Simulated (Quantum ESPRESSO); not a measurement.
# Band extrema and thermoelectric coefficients of InP, part 2 of 5

Wanted: the gap, valleys, effective masses and constant-relaxation-time transport of InP.

Quantum ESPRESSO 7.5; DFT LDA, scalar-relativistic, plane waves, GBRV ultrasoft pseudopotentials.

So far, gap on the ground-state mesh (eV): step 2 (a first look on a coarse mesh) 0.453.

The database entry behind the starting cell differs from later determinations by our own check (0.1 to 0.3 % short, probably kX units), so it need not match the best structure at ambient conditions.

### Step 3. Ground state

The self-consistent density of the unstrained cell, on which its band runs build.

scf.in reads:

```
&control
   calculation = 'scf'
   prefix = 'x'
   outdir = './tmp'
   pseudo_dir = './pseudo'
   tprnfor = .true.
   tstress = .true.
/
&system
   ibrav = 0
   nat = 2
   ntyp = 2
   ecutwfc = 40.0
   ecutrho = 240.0
   occupations = 'fixed'
   nbnd = 11
/
&electrons
   conv_thr = 1.0d-12
   mixing_beta = 0.7
   electron_maxstep = 100
/
ATOMIC_SPECIES
 In    114.8180  In.upf
 P      30.9738  P.upf
CELL_PARAMETERS angstrom
     0.000000000    2.930500000    2.930500000
     2.930500000    0.000000000    2.930500000
     2.930500000    2.930500000    0.000000000
ATOMIC_POSITIONS crystal
 In     0.000000000   0.000000000   0.000000000
 P      0.250000000   0.250000000   0.250000000
K_POINTS automatic
 10 10 10 0 0 0
```

On the command line:

```
$ OMP_NUM_THREADS=1 mpirun -n 4 pw.x -nk 4 -in scf.in > scf.out
```

What it wrote:

```text
[banner, memory and clock lines left out]
Program PWSCF v.7.5

     Message from routine setup:
     using ibrav=0 with symmetry is DISCOURAGED, use correct ibrav instead

     G-vector sticks info

     bravais-lattice index     =            0
     lattice parameter (alat)  =       7.8317  a.u.
     unit-cell volume          =     339.6658 (a.u.)^3
     number of atoms/cell      =            2
     number of atomic types    =            2
     number of electrons       =        18.00
     number of Kohn-Sham states=           11
     kinetic-energy cutoff     =      40.0000  Ry
     charge density cutoff     =     240.0000  Ry
     scf convergence threshold =      1.0E-12
     mixing beta               =       0.7000
     number of iterations used =            8  plain     mixing
     Exchange-correlation=  SLA  PZ   NOGX NOGC
                           (   1   1   0   0   0   0   0)

     celldm(1)=   7.831692  celldm(2)=   0.000000  celldm(3)=   0.000000
     celldm(4)=   0.000000  celldm(5)=   0.000000  celldm(6)=   0.000000

     crystal axes: (cart. coord. in units of alat)
               a(1) = (   0.000000   0.707107   0.707107 )
               a(2) = (   0.707107   0.000000   0.707107 )
               a(3) = (   0.707107   0.707107   0.000000 )

     reciprocal axes: (cart. coord. in units 2 pi/alat)
               b(1) = ( -0.707107  0.707107  0.707107 )
               b(2) = (  0.707107 -0.707107  0.707107 )
               b(3) = (  0.707107  0.707107 -0.707107 )

     PseudoPot. # 1 for In read from file:
     ./pseudo/In.upf
     Pseudo is Ultrasoft + core correction, Zval = 13.0
     Using radial grid of  889 points,  6 beta functions with:
                l(1) =   0
                l(2) =   0
                l(3) =   1
                l(4) =   1
                l(5) =   2
                l(6) =   2
     Q(r) pseudized with  6 coefficients,  rinner =    1.400   1.400   1.400
                                                       1.400   1.400

     PseudoPot. # 2 for P  read from file:
     ./pseudo/P.upf
     Pseudo is Ultrasoft + core correction, Zval =  5.0
     Using radial grid of  903 points,  6 beta functions with:
                l(1) =   0
                l(2) =   0
                l(3) =   1
                l(4) =   1
                l(5) =   2
                l(6) =   2
     Q(r) pseudized with  8 coefficients,  rinner =    1.300   1.300   1.300
                                                       1.300   1.300

     atomic species   valence    mass     pseudopotential
     In               13.00   114.81800     In( 1.00)
     P                 5.00    30.97380     P ( 1.00)

     24 Sym. Ops. (no inversion) found

   Cartesian axes

     site n.     atom                  positions (alat units)
         1        In     tau(   1) = (   0.0000000   0.0000000   0.0000000  )
         2        P      tau(   2) = (   0.3535534   0.3535534   0.3535534  )

     number of k points=    47
                       cart. coord. in units 2pi/alat
        k(    1) = (   0.0000000   0.0000000   0.0000000), wk =   0.0020000
        k(    2) = (   0.0707107   0.0707107  -0.0707107), wk =   0.0160000
        k(    3) = (   0.1414214   0.1414214  -0.1414214), wk =   0.0160000
        k(    4) = (   0.2121320   0.2121320  -0.2121320), wk =   0.0160000
        k(    5) = (   0.2828427   0.2828427  -0.2828427), wk =   0.0160000
        k(    6) = (  -0.3535534  -0.3535534   0.3535534), wk =   0.0080000
        k(    7) = (   0.1414214  -0.0000000   0.0000000), wk =   0.0120000
        k(    8) = (   0.2121320   0.0707107  -0.0707107), wk =   0.0480000
        k(    9) = (   0.2828427   0.1414214  -0.1414214), wk =   0.0480000
        k(   10) = (   0.3535534   0.2121320  -0.2121320), wk =   0.0480000
        k(   11) = (  -0.2828427  -0.4242641   0.4242641), wk =   0.0480000
        k(   12) = (  -0.2121320  -0.3535534   0.3535534), wk =   0.0480000
        k(   13) = (  -0.1414214  -0.2828427   0.2828427), wk =   0.0480000
        k(   14) = (  -0.0707107  -0.2121320   0.2121320), wk =   0.0480000
        k(   15) = (   0.0000000  -0.1414214   0.1414214), wk =   0.0240000
        k(   16) = (   0.2828427  -0.0000000   0.0000000), wk =   0.0120000
[...]
k(   40) = (   0.0000000  -0.2828427   0.4242641), wk =   0.0480000
        k(   41) = (  -0.1414214  -0.5656854   0.7071068), wk =   0.0480000
        k(   42) = (  -0.0707107  -0.4949747   0.6363961), wk =   0.0960000
        k(   43) = (   0.0000000  -0.4242641   0.5656854), wk =   0.0480000
        k(   44) = (  -0.7071068   0.1414214   0.0000000), wk =   0.0240000
        k(   45) = (  -0.1414214  -0.4242641   0.7071068), wk =   0.0480000
        k(   46) = (  -0.0707107  -0.3535534   0.6363961), wk =   0.0480000
        k(   47) = (  -0.7071068   0.2828427   0.0000000), wk =   0.0240000

     Dense  grid:    21331 G-vectors     FFT dimensions: (  40,  40,  40)

     Smooth grid:    11575 G-vectors     FFT dimensions: (  32,  32,  32)

     Initial potential from superposition of free atoms

     starting charge      16.4999, renormalised to      18.0000
     Starting wfcs are   13 randomized atomic wfcs

     per-process dynamical memory:    34.7 Mb

     Self-consistent Calculation

     iteration #  1     ecut=    40.00 Ry     beta= 0.70
     Davidson diagonalization with overlap
     ethr =  1.00E-02,  avg # of iterations =  3.0

     total energy              =    -147.42211336 Ry
     estimated scf accuracy    <       2.54024771 Ry

     iteration #  2     ecut=    40.00 Ry     beta= 0.70
     Davidson diagonalization with overlap
     ethr =  1.00E-02,  avg # of iterations =  2.0

     total energy              =    -148.43084272 Ry
     estimated scf accuracy    <       1.43577551 Ry

     iteration #  3     ecut=    40.00 Ry     beta= 0.70
     Davidson diagonalization with overlap
     ethr =  7.98E-03,  avg # of iterations =  2.0

     total energy              =    -148.69917669 Ry
     estimated scf accuracy    <       0.01687809 Ry

     iteration #  4     ecut=    40.00 Ry     beta= 0.70
     Davidson diagonalization with overlap
     ethr =  9.38E-05,  avg # of iterations =  2.4

     total energy              =    -148.70323213 Ry
     estimated scf accuracy    <       0.00042800 Ry

     iteration #  5     ecut=    40.00 Ry     beta= 0.70
     Davidson diagonalization with overlap
     ethr =  2.38E-06,  avg # of iterations =  5.9

     total energy              =    -148.70342316 Ry
     estimated scf accuracy    <       0.00001518 Ry

     iteration #  6     ecut=    40.00 Ry     beta= 0.70
     Davidson diagonalization with overlap
[...]
estimated scf accuracy    <          6.7E-10 Ry

     iteration # 10     ecut=    40.00 Ry     beta= 0.70
     Davidson diagonalization with overlap
     ethr =  3.74E-12,  avg # of iterations =  2.0

     total energy              =    -148.70343246 Ry
     estimated scf accuracy    <          1.3E-11 Ry

     iteration # 11     ecut=    40.00 Ry     beta= 0.70
     Davidson diagonalization with overlap
     ethr =  1.00E-13,  avg # of iterations =  5.7

     total energy              =    -148.70343246 Ry
     estimated scf accuracy    <          1.0E-12 Ry

     iteration # 12     ecut=    40.00 Ry     beta= 0.70
     Davidson diagonalization with overlap
     ethr =  1.00E-13,  avg # of iterations =  1.0

     End of self-consistent calculation

          k = 0.0000 0.0000 0.0000 (  1459 PWs)   bands (ev):

    -7.4230  -7.4230  -7.4230  -7.2682  -7.2682  -4.8396   6.7342   6.7342
     6.7342   7.1916  10.6765

          k = 0.0707 0.0707-0.0707 (  1441 PWs)   bands (ev):

    -7.4356  -7.4179  -7.4179  -7.2679  -7.2679  -4.7232   5.4966   6.6054
     6.6054   8.0435  10.7361

          k = 0.1414 0.1414-0.1414 (  1429 PWs)   bands (ev):

    -7.4677  -7.4056  -7.4056  -7.2667  -7.2667  -4.3885   3.9543   6.3148
     6.3148   8.3641  11.2480

          k = 0.2121 0.2121-0.2121 (  1441 PWs)   bands (ev):

    -7.5051  -7.3933  -7.3933  -7.2630  -7.2630  -3.8860   2.4990   6.0172
     6.0172   8.2400  11.4661

          k = 0.2828 0.2828-0.2828 (  1459 PWs)   bands (ev):

    -7.5341  -7.3858  -7.3858  -7.2576  -7.2576  -3.3464   1.3564   5.8092
     5.8092   8.0860  11.4619

          k =-0.3536-0.3536 0.3536 (  1458 PWs)   bands (ev):

    -7.5448  -7.3834  -7.3834  -7.2548  -7.2548  -3.0789   0.8831   5.7355
     5.7355   8.0272  11.4308

          k = 0.1414-0.0000 0.0000 (  1443 PWs)   bands (ev):

    -7.4450  -7.4131  -7.4131  -7.2720  -7.2648  -4.6847   5.4647   6.3701
     6.3701   8.4249  10.2142

          k = 0.2121 0.0707-0.0707 (  1435 PWs)   bands (ev):

    -7.4715  -7.4030  -7.4007  -7.2752  -7.2611  -4.4232   4.3151   6.0288
     6.0948   8.9284  10.1700

          k = 0.2828 0.1414-0.1414 (  1451 PWs)   bands (ev):

    -7.5039  -7.3926  -7.3877  -7.2751  -7.2571  -3.9740   2.9291   5.7276
     5.7337   8.9143  10.7425

          k = 0.3536 0.2121-0.2121 (  1448 PWs)   bands (ev):

    -7.5320  -7.3848  -7.3790  -7.2695  -7.2532  -3.4317   1.7078   5.3705
     5.5675   8.7591  11.0524

          k =-0.2828-0.4243 0.4243 (  1455 PWs)   bands (ev):

    -7.5467  -7.3813  -7.3761  -7.2619  -7.2535  -3.0359   0.9893   5.1237
     5.5623   8.6672  11.1064

          k =-0.2121-0.3536 0.3536 (  1455 PWs)   bands (ev):

    -7.5426  -7.3813  -7.3787  -7.2596  -7.2575  -3.1288   1.1493   5.0360
     5.7159   8.6822  11.2295

          k =-0.1414-0.2828 0.2828 (  1441 PWs)   bands (ev):

    -7.5210  -7.3865  -7.3851  -7.2674  -7.2582  -3.6136   2.0818   5.1335
     5.9948   8.7914  11.4055

          k =-0.0707-0.2121 0.2121 (  1446 PWs)   bands (ev):

    -7.4888  -7.3995  -7.3940  -7.2718  -7.2615  -4.1415   3.3738   5.4348
     6.3265   8.8883  11.1131

          k = 0.0000-0.1414 0.1414 (  1438 PWs)   bands (ev):

    -7.4562  -7.4123  -7.4064  -7.2709  -7.2648  -4.5341   4.6582   5.9771
     6.5824   8.6146  10.6370

          k = 0.2828-0.0000 0.0000 (  1463 PWs)   bands (ev):

    -7.4976  -7.3876  -7.3876  -7.2844  -7.2560  -4.2410   4.0154   5.6464
     5.6464   9.3819   9.5399

          k = 0.3536 0.0707-0.0707 (  1447 PWs)   bands (ev):

[...]
k = 0.4243 0.1414-0.1414 (  1447 PWs)   bands (ev):

[...]
k =-0.2121-0.4950 0.4950 (  1457 PWs)   bands (ev):

[...]
k =-0.1414-0.4243 0.4243 (  1467 PWs)   bands (ev):

[...]
k =-0.0707-0.3536 0.3536 (  1453 PWs)   bands (ev):

[...]
k = 0.0000-0.2828 0.2828 (  1432 PWs)   bands (ev):

[...]
k = 0.4243 0.0000-0.0000 (  1443 PWs)   bands (ev):

[...]
k = 0.4950 0.0707-0.0707 (  1449 PWs)   bands (ev):

[...]
k =-0.1414-0.5657 0.5657 (  1460 PWs)   bands (ev):

[...]
k =-0.0707-0.4950 0.4950 (  1458 PWs)   bands (ev):

[...]
k =-0.0000-0.4243 0.4243 (  1458 PWs)   bands (ev):

[...]
k = 0.5657-0.0000 0.0000 (  1451 PWs)   bands (ev):

[...]
k =-0.0707-0.6364 0.6364 (  1451 PWs)   bands (ev):

[...]
k = 0.0000-0.5657 0.5657 (  1470 PWs)   bands (ev):

[...]
k =-0.7071 0.0000 0.0000 (  1428 PWs)   bands (ev):

[...]
k = 0.2828 0.1414 0.0000 (  1445 PWs)   bands (ev):

[...]
k = 0.3536 0.2121-0.0707 (  1444 PWs)   bands (ev):

[...]
k =-0.2828-0.4243 0.5657 (  1447 PWs)   bands (ev):

[...]
k =-0.2121-0.3536 0.4950 (  1452 PWs)   bands (ev):

[...]
k = 0.4243 0.1414-0.0000 (  1443 PWs)   bands (ev):

[...]
k =-0.2121-0.4950 0.6364 (  1460 PWs)   bands (ev):

[...]
k =-0.1414-0.4243 0.5657 (  1459 PWs)   bands (ev):

[...]
k =-0.0707-0.3536 0.4950 (  1454 PWs)   bands (ev):

[...]
k = 0.0000-0.2828 0.4243 (  1459 PWs)   bands (ev):

    -7.5456  -7.3756  -7.3592  -7.2797  -7.2555  -3.1574   1.8215   3.8844
     5.3570   9.9844  11.0140

          k =-0.1414-0.5657 0.7071 (  1453 PWs)   bands (ev):

    -7.5867  -7.3415  -7.3311  -7.3059  -7.2399  -2.7480   1.3606   4.1792
     4.4437   9.0763   9.5958

          k =-0.0707-0.4950 0.6364 (  1459 PWs)   bands (ev):

    -7.5851  -7.3492  -7.3283  -7.2987  -7.2452  -2.4501   1.0363   3.6578
     4.3719   9.3629  10.4383

          k = 0.0000-0.4243 0.5657 (  1455 PWs)   bands (ev):

    -7.5734  -7.3614  -7.3333  -7.2879  -7.2535  -2.4504   1.0581   3.3339
     4.6030   9.6120  11.4376

          k =-0.7071 0.1414 0.0000 (  1450 PWs)   bands (ev):

    -7.6003  -7.3316  -7.3241  -7.3077  -7.2377  -2.3770   0.8927   4.1223
     4.1242   8.9630   9.4152

          k =-0.1414-0.4243 0.7071 (  1452 PWs)   bands (ev):

    -7.5711  -7.3639  -7.3340  -7.2897  -7.2511  -2.5929   1.2215   3.6158
     4.4302  10.4600  10.6569

          k =-0.0707-0.3536 0.6364 (  1458 PWs)   bands (ev):

    -7.5730  -7.3650  -7.3298  -7.2876  -7.2540  -2.4169   1.0487   3.4893
     4.2279  10.5548  11.0428

          k =-0.7071 0.2828 0.0000 (  1446 PWs)   bands (ev):

    -7.5806  -7.3577  -7.3253  -7.2929  -7.2499  -2.3299   0.9763   3.7793
     3.7971  10.3941  10.6327

     highest occupied, lowest unoccupied level (ev):     6.7342    7.1916

!    total energy              =    -148.70343246 Ry
     estimated scf accuracy    <          2.8E-13 Ry

     The total energy is the sum of the following terms:
     one-electron contribution =     -55.84329588 Ry
     hartree contribution      =      39.99909576 Ry
     xc contribution           =     -43.13882812 Ry
     ewald contribution        =     -89.72040422 Ry

     convergence has been achieved in  12 iterations

     Forces acting on atoms (cartesian axes, Ry/au):

     atom    1 type  1   force =     0.00000000    0.00000000   -0.00000000
     atom    2 type  2   force =    -0.00000000   -0.00000000    0.00000000

     Total force =     0.000000     Total SCF correction =     0.000000

     Computing stress (Cartesian axis) and pressure

          total   stress  (Ry/bohr**3)                   (kbar)     P=      -18.60
  -0.00012645   0.00000000   0.00000000          -18.60        0.00        0.00
  -0.00000000  -0.00012645   0.00000000           -0.00      -18.60        0.00
   0.00000000   0.00000000  -0.00012645            0.00        0.00      -18.60

     XML data file, charge density, pseudopotentials, collected wavefunctions
```

Wall time 5.1 s (4 MPI ranks of Arm Neoverse V2, shared host); peak memory 0.08 GiB; 20 s of CPU time.

This step gave:

* free energy: -2023.2133 eV
* energy per atom: -1011.6066 eV
* pressure: -1.86 GPa
* gap on the ground-state mesh: 0.4574 eV

At this level the gap is 0.46 eV on the k-mesh of the self-consistent run, which can miss the band edges.

[end of part 2 of 5]

[Launcher and loader lines and one remark on files are left out of these logs.]

[Logs are printed without paths, hosts, clocks, repeated set-up lines and the standing remarks that a program may print on its own settings, such as how far it seeks lower states.]

[Hosts, paths, dates, database ids (printed as entryN), source tags and the programs' standing remarks are cut or masked in the printed files.]
